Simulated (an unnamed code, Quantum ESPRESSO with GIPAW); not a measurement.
# NaBH4: from the crystal structure to its NMR spectrum, part 2 of 2

The task is to compute NMR shifts of NaBH4 site by site and to simulate its spectra.

Quantum ESPRESSO with GIPAW; PBEsol.

So far. Step 3 (Shieldings): An axis of order three or more runs through Na and B, so two principal values coincide and the skew is ±1. In this run the largest span is that of Na (site symmetry -4), with principal values 550.3, 550.3 and 564.5 ppm.

## 4. Field gradients

Level of this step: DFT, PBEsol, plane-wave PAW, default files, scalar-relativistic, field gradients (unnamed code).

11B, 2H and 23Na have a quadrupole moment, which couples to the field gradient and broadens the lines. The gradient is a property of the ground-state density and needs no response; it is taken from a second code that counts the whole PAW charge. C_Q = eQV_zz/h, with Q = 0.04059 barn for 11B, 0.00285783 barn for 2H, 0.104 barn for 23Na.

This step: DFT, PBEsol, plane-wave PAW, default files (PAW set soft_2), scalar-relativistic, field gradients (unnamed code), on the same atoms.

Input file input.yaml:

```yaml
crystal:
  lattice:
    - [4.27632389, 0.0, 0.0]
    - [0.0, 4.27632389, 0.0]
    - [0.0, 0.0, 5.79882743]
  atoms:
    - { symbol: Na, position: [0.0, 0.0, 0.0] }
    - { symbol: Na, position: [0.5, 0.5, 0.5] }
    - { symbol: B, position: [0.0, 0.0, 0.5] }
    - { symbol: B, position: [0.5, 0.5, 0.0] }
    - { symbol: H, position: [0.5050951728, 0.7356881956, 0.1214498952] }
    - { symbol: H, position: [0.7356881956, 0.4949048272, 0.8785501048] }
    - { symbol: H, position: [0.7643118044, 0.9949048272, 0.6214498952] }
    - { symbol: H, position: [0.2643118044, 0.5050951728, 0.8785501048] }
    - { symbol: H, position: [0.4949048272, 0.2643118044, 0.1214498952] }
    - { symbol: H, position: [0.2356881956, 0.0050951728, 0.6214498952] }
    - { symbol: H, position: [0.0050951728, 0.7643118044, 0.3785501048] }
    - { symbol: H, position: [0.9949048272, 0.2356881956, 0.3785501048] }
kpoints:
  mp_grid: { grid: [4, 4, 3] }
scf:
  occupations: { method: fixed }
hamiltonian:
  xc: pbesol
output:
  forces: false
  stress: false
  efg: { quadrupole_moments_barn: { Na: 0.104, B: 0.04059, H: 0.00285783 } }
```

Started as:

```console
$ dft run input.yaml --threads 4 --pin off --max-ram 8192MiB --backend cpu --events-out ev --progress --plain --runs-dir out
```

The log of the run:

```text
[... set-up, SCF cycles and energies left out ...]
--- PAW observables at the nuclei: V_zz in 10²¹ V/m², potentials from the cell's mean, atoms counted from 1 ---
  atom   1  Na V_zz =    -0.329372   η = 0.0000   by run symmetry: allowed   C_q = -0.8283 MHz
  atom   2  Na V_zz =    -0.329372   η = 0.0000   by run symmetry: allowed   C_q = -0.8283 MHz
  atom   3  B  V_zz =    +0.023631   η = 0.0000   by run symmetry: allowed   C_q = +0.0232 MHz
  atom   4  B  V_zz =    +0.023631   η = 0.0000   by run symmetry: allowed   C_q = +0.0232 MHz
  atom   5  H  V_zz =    +1.722908   η = 0.0216   by run symmetry: allowed   C_q = +0.1191 MHz
  atom   6  H  V_zz =    +1.722908   η = 0.0216   by run symmetry: allowed   C_q = +0.1191 MHz
  atom   7  H  V_zz =    +1.722908   η = 0.0216   by run symmetry: allowed   C_q = +0.1191 MHz
  atom   8  H  V_zz =    +1.722908   η = 0.0216   by run symmetry: allowed   C_q = +0.1191 MHz
  atom   9  H  V_zz =    +1.722908   η = 0.0216   by run symmetry: allowed   C_q = +0.1191 MHz
  atom  10  H  V_zz =    +1.722908   η = 0.0216   by run symmetry: allowed   C_q = +0.1191 MHz
  atom  11  H  V_zz =    +1.722908   η = 0.0216   by run symmetry: allowed   C_q = +0.1191 MHz
  atom  12  H  V_zz =    +1.722908   η = 0.0216   by run symmetry: allowed   C_q = +0.1191 MHz
[the lines on potentials at the nuclei are left out]
```

It took 0.72 s on 4 threads of Intel Xeon Platinum 8488C (Sapphire Rapids), shared host; peak memory 0.4 GiB; 2 s of CPU time.

The same from gipaw.x, job efg, which warns that it leaves out the neighbours' augmentation charge. V_zz in 10²¹ V/m²:

| site | unnamed code | gipaw.x | η_Q, first | η_Q, second |
| --- | --- | --- | --- | --- |
| Na | -0.329 | -0.354 | 0.00 | 0.00 |
| B | 0.024 | 0.083 | 0.00 | 0.00 |
| H | 1.723 | 1.333 | 0.02 | 0.10 |

Among gradients over 0.05 the ratio is farthest from one on B, by 252 %; the first column is used below.

Among nuclei of half-integer spin the second-order effect is largest for 23Na on Na (spin 3/2, C_Q -0.83 MHz): at 9.4 T it moves the centre of gravity of the MAS line by -1.5 ppm from δ_iso, and by a quarter of that at twice the field, by δ_Q = −(3/40)(C_Q/ν0)²(1 + η²/3)[I(I+1) − 3/4]/[I²(2I−1)²] × 10⁶ ppm with ν0 = 105.9 MHz.

## 5. NMR parameters by site

A shielding is counted from the bare nucleus and a shift from a reference compound, with the opposite sign. A fitted line does better than one reference, as its slope takes up part of the functional's error. For ¹H and ⁷Li, with little paramagnetic shielding, slope and scatter come mostly from geometry, vibration and the shape term.

Reference lines, from the same functional and files: 11B: δ = (95.3 − σ) / 1.024, zero at BF3.Et2O, fitted to 5 measured values, from BN, Ca(BH4)2, CaSi2B2O8 and LiBH4, with a scatter of 1.9 ppm r.m.s., with σ taken with the shape term of a sphere (6.2 ppm here); 1H: δ = (29.71 − σ) / 1.204, zero at TMS, fitted to 11 measured values, from Ca(BH4)2, Ca(OH)2, CsH2PO4, LiBH4, LiH, MgH2, NaH, NaOH and NH4H2PO4, with a scatter of 0.61 ppm r.m.s., with σ taken with the shape term of a sphere (6.2 ppm here). Kinds of site that fitted badly were split off after the misses were seen, so the scatter is that of the points kept.

Covalently bonded atoms count as neighbours within 1.18 times the sum of their radii. Otherwise a cation's neighbours lie within 1.2 times its shortest bond (1.3 for large cations, each anion's radius taken off where they differ), and an anion's are the cations that count it.

| site | atom no. | atoms in cell | surroundings | bonds (Å) | δ_iso (ppm) | C_Q (MHz) | η_Q |
| --- | --- | --- | --- | --- | --- | --- | --- |
| Na | 1 | 2 | NaH12 | 2.42 to 2.54 | - | -0.83 | 0.00 |
| B | 3 | 2 | BH4 | 1.230 | -45.6 | 0.02 | 0.00 |
| H | 5 | 8 | bound to B | 1.230 | -0.22 | 0.119 | 0.02 |

Simulated spectrum, 11B fast MAS, 16.4 T (224.1 MHz), central transition to second order, lines broadened by 0.5 ppm; rigid lattice, with dipolar and J couplings and satellite transitions left out: a single narrow line at -45.6 ppm.

Simulated spectrum, 1H MAS at 25 kHz, 16.4 T (698.3 MHz), lines broadened by 0.5 ppm; rigid lattice, with dipolar and J couplings left out: a single narrow line at -0.22 ppm.

## 6. Outcome

| Property | Result |
| --- | --- |
| 11B shift | -45.6 ppm |
| 11B size of C_Q | 0.02 MHz |
| 1H shift | -0.22 ppm |
| 2H size of C_Q | 0.119 MHz |
| 23Na shielding without shape term | 555.0 ppm |
| 23Na size of C_Q | 0.83 MHz |

What this shows: 11B has one site (BH4), with isotropic shift -45.6 ppm and C_Q 0.02 MHz. 1H has one site (bound to B), with isotropic shift -0.22 ppm. No sound run at another cutoff or mesh is at hand, so convergence rests on the f-sum rule and on experience with these files. Hydrogen's values are less sure: spans of ¹H carry errors of some ppm on PAW files, the bulk susceptibility matters on its narrow scale, and it is treated as a fixed classical nucleus at 0 K. Groups such as BH4 often reorient fast at room temperature, which averages anisotropies and couplings that this rigid-lattice calculation keeps whole. This build of gipaw.x prints that it is not audited and that its numbers are no references by themselves. It also reports spline_ps as false although the input sets it; why was not traced.

[Banner, clock, file and message-heading lines were taken out of the pw.x and gipaw.x logs.]

[Logs are printed without paths, hosts, clocks, repeated set-up lines and the standing remarks that a program may print on its own settings, such as how far it seeks lower states.]

[Hosts, paths, dates, database ids (printed as entryN), source tags and the programs' standing remarks are cut or masked in the printed files.]

[Where no reference line passes its bar on scatter, no shift is given, so a measured shift of this compound may stand uncompared.]

[This study's Quantum ESPRESSO runs used a patched development version (8.0dev).]
